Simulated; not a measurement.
# How many bands does the GW gap of SiO2 (Ima2) need?

How do accuracy and time trade against each other in G0W0 on SiO2 (Ima2)?

Calculated with an electronic-structure code; G0W0 on r2SCAN, plane waves, PAW.

This is a report of a sequence of runs, with most program output left out.

## (1) Starting point

The structure is orthorhombic, space group Ima2 (No. 46). Conventional cell: a = 10.217 Å, b = 7.958 Å, c = 4.957 Å, α = 90.00°, β = 90.00°, γ = 90.00°. Nearest to Si lie 4 O at 1.61 to 1.62 Å. Nearest to O lie 2 Si at 1.62 Å. Nearest to O lie 2 Si at 1.61 Å. Farther neighbours and most contacts between anions are not listed.

Structure file:

```cif
data_structure
_symmetry_space_group_name_H-M 'P 1'
_symmetry_Int_Tables_number 1
_cell_length_a 6.9333
_cell_length_b 6.9333
_cell_length_c 6.9333
_cell_angle_alpha 85.080
_cell_angle_beta 109.956
_cell_angle_gamma 138.114
_cell_volume 201.50
loop_
_atom_site_label
_atom_site_type_symbol
_atom_site_fract_x
_atom_site_fract_y
_atom_site_fract_z
_atom_site_occupancy
Si1 Si 0.85660 0.60183 0.45843 1
Si2 Si 0.14340 0.39817 0.54157 1
Si3 Si 0.85660 0.89817 0.75477 1
Si4 Si 0.14340 0.10183 0.24523 1
O5 O 0.87536 0.76410 0.26992 1
O6 O 0.49418 0.60544 0.73008 1
O7 O 0.87536 0.10544 0.61126 1
O8 O 0.49418 0.26410 0.38874 1
O9 O 0.96610 0.79157 0.67453 1
O10 O 0.11704 0.29157 0.32547 1
O11 O 0.09431 0.59431 0.50000 1
O12 O 0.09431 0.09431 0.00000 1
```

The cell and positions come from the Crystallography Open Database and are kept as given unless a step says otherwise.

## (2) 678 empty bands, screening to 130 eV

Now the one-shot GW correction: screening in the RPA, then the self-energy of the levels asked for. This step takes hard PAW files.

The input, input.yaml:

```yaml
crystal:
  lattice:
    - [-5.1085, 3.97895, 2.47825]
    - [5.1085, -3.97895, 2.47825]
    - [5.1085, 3.97895, -2.47825]
  atoms:
    - { symbol: Si, position: [0.8566, 0.60183, 0.45843] }
    - { symbol: Si, position: [0.1434, 0.39817, 0.54157] }
    - { symbol: Si, position: [0.8566, 0.89817, 0.75477] }
    - { symbol: Si, position: [0.1434, 0.10183, 0.24523] }
    - { symbol: O, position: [0.87536, 0.7641, 0.26992] }
    - { symbol: O, position: [0.49418, 0.60544, 0.73008] }
    - { symbol: O, position: [0.87536, 0.10544, 0.61126] }
    - { symbol: O, position: [0.49418, 0.2641, 0.38874] }
    - { symbol: O, position: [0.9661, 0.79157, 0.67453] }
    - { symbol: O, position: [0.11704, 0.29157, 0.32547] }
    - { symbol: O, position: [0.09431, 0.59431, 0.5] }
    - { symbol: O, position: [0.09431, 0.09431, 0.0] }
kpoints:
  mp_grid: { grid: [4, 4, 4] }
hamiltonian:
  xc: r2scan
  pseudopotentials: { kind: paw, source: dft }
scf:
  occupations: { method: fixed }
gw:
  n_empty_bands: 678
  ecut_chi: 130.0
  qp_bands: [v4, c4]
  qp_kpoints: band_edges
  screening: { model: contour_deformation }
```

Launch:

```sh
dft run input.yaml --threads 16 --pin off --max-ram 82944MiB --backend cuda --events-out ev --progress --plain --runs-dir out --devices 1 --max-vram 78GiB
```

The job ended after 1.8 min (1 × NVIDIA GB200 (shared by 2 runs) with 16 threads of Arm Neoverse V2, shared host; peak memory 9.6 GiB).

Numbers from this step:

```
bands summed                                 : 710
RPA ε∞ on this mesh (eigenvalues)            : 1.840, 1.888, 1.918
plane waves in the screening matrix          : 691
q-points in the mesh                         : 64
G0W0 gap on the mesh                         : 9.166 eV
k of the valence top                         : 0, -0.5, -0.5
k of the conduction bottom                   : 0, 0, 0
starting gap on the mesh                     : 6.475 eV
Z at the valence top                         : 0.8233
Z at the conduction bottom                   : 0.8943
least direct G0W0 gap on the computed points : 9.499 eV
```

The gap on the mesh goes from 6.47 eV to 9.17 eV, a correction of +2.69 eV. Between the two edge states, bare exchange in place of the xc potential would open the gap by 9.16 eV, and correlation takes back 6.47 eV.

## (3) 1392 empty bands, screening to 210 eV

Another rung: the empty bands reach about as high as the screening cutoff, so the two stay in balance.

input.yaml, as its differences from that of step 2:

```diff
@@ -26,4 +26,4 @@
 gw:
-  n_empty_bands: 678
-  ecut_chi: 130.0
+  n_empty_bands: 1392
+  ecut_chi: 210.0
   qp_bands: [v4, c4]
```

Run time: 4.4 min. Hardware: 1 × NVIDIA GB200 (shared by 2 runs) with 16 threads; peak memory 16 GiB; 13 min of CPU time.

Numbers from this step:

* bands summed: 1424
* RPA ε∞ on this mesh (eigenvalues): 1.838, 1.884, 1.914
* plane waves in the screening matrix: 1405
* q-points in the mesh: 64
* G0W0 gap on the mesh: 9.390 eV
* k of the valence top: 0, -0.5, -0.5
* k of the conduction bottom: 0, 0, 0
* starting gap on the mesh: 6.475 eV
* Z at the valence top: 0.8201
* Z at the conduction bottom: 0.8934
* least direct G0W0 gap on the computed points: 9.711 eV

Against the run with 4×4×4 mesh, 678 empty bands, screening to 130 eV, hard PAW files, the gap moves by +0.22 eV.

## (4) Changing the k mesh: 6×6×6 mesh, 678 empty bands, screening to 130 eV, hard PAW files

Only the mesh changes. It samples the long-range screening, which converges on its own terms. Bands and cutoff differ from the step before, so it is read against an earlier run that matches them.

input.yaml, as its differences from that of step 3:

```diff
@@ -19,3 +19,3 @@
 kpoints:
-  mp_grid: { grid: [4, 4, 4] }
+  mp_grid: { grid: [6, 6, 6] }
 hamiltonian:
@@ -26,4 +26,4 @@
 gw:
-  n_empty_bands: 1392
-  ecut_chi: 210.0
+  n_empty_bands: 678
+  ecut_chi: 130.0
   qp_bands: [v4, c4]
```

Elapsed: 11 min, on 1 × NVIDIA GB200 (shared by 2 runs) with 16 threads; peak memory 17 GiB; 34 min of CPU time.

Numbers from this step:

- bands summed: 710
- RPA ε∞ on this mesh (eigenvalues): 1.840, 1.888, 1.918
- plane waves in the screening matrix: 691
- G0W0 gap on the mesh: 9.162 eV
- k of the valence top: 0, -0.5, -0.5
- k of the conduction bottom: 0, 0, 0
- starting gap on the mesh: 6.475 eV
- least direct G0W0 gap on the computed points: 9.494 eV

Against the run with 4×4×4 mesh, 678 empty bands, screening to 130 eV, hard PAW files, the gap moves by −0.004 eV.

## (5) Convergence and cost

Times are wall times on 1 × NVIDIA GB200 (shared by 2 runs) with 16 threads of Arm Neoverse V2, shared host, good to a factor of about two.

```csv
mesh,files,frequency,bands summed,cutoff (eV),start (eV),G0W0 (eV),time,host memory (GiB)
4×4×4,hard PAW,contour deformation,710,130,6.475,9.166,1.8 min,9.6
4×4×4,hard PAW,contour deformation,1424,210,6.475,9.390,4.4 min,16
6×6×6,hard PAW,contour deformation,710,130,6.475,9.162,11 min,17
```

The parts of the quasiparticle energy at the two band edges (eV; QP = start + Σx + Σc − Vxc):

```csv
run,edge,start,Σx,Σc,Vxc,Z,QP
710 bands,valence top,-0.50,-26.85,3.76,-21.42,0.82,-2.17
710 bands,conduction bottom,5.97,-5.62,-2.71,-9.35,0.89,6.99
1424 bands,valence top,-0.50,-26.85,3.48,-21.42,0.82,-2.45
1424 bands,conduction bottom,5.97,-5.62,-2.76,-9.35,0.89,6.94
```

## (6) What came out

| Quantity | Value |
| --- | --- |
| 710 bands, 130 eV | 9.166 eV |
| 1424 bands, 210 eV | 9.390 eV |
| estimated limit in bands and cutoff | 9.61 eV |
| mesh and start | 4×4×4, r2SCAN |

A line in one over the bands through the two rungs gives 9.61 eV, +0.22 eV from the top rung; with two points alone it is an unchecked estimate. The rungs stand 0.45 eV (710 bands) and 0.22 eV (1424 bands) from it. From 710 to 1424 bands the gap moves by +0.22 eV while the time grows 2.4-fold. Σc changes by −0.28 eV at the valence top and −0.05 eV at the conduction bottom, so the valence edge carries most of the change. On the 6×6×6 mesh in place of 4×4×4 the gap differs by −0.004 eV, of which +0.00 eV is already in the start. Gaps are over the mesh's points; an edge off the mesh would be missed.

[Paths, hosts, dates, memory and timing lines, banners, echoed tables and standing remarks are left out of the program output.]

[Logs are printed without paths, hosts, clocks, repeated set-up lines and the standing remarks that a program may print on its own settings, such as how far it seeks lower states.]

[Runs of the session that timed out or met a known fault of the program may be left out.]

[Cells called generated may have been cut or substituted from an entry of the Crystallography Open Database or the Materials Project.]

[Hosts, paths, dates, database ids (printed as entryN), source tags and the programs' standing remarks are cut or masked in the printed files.]
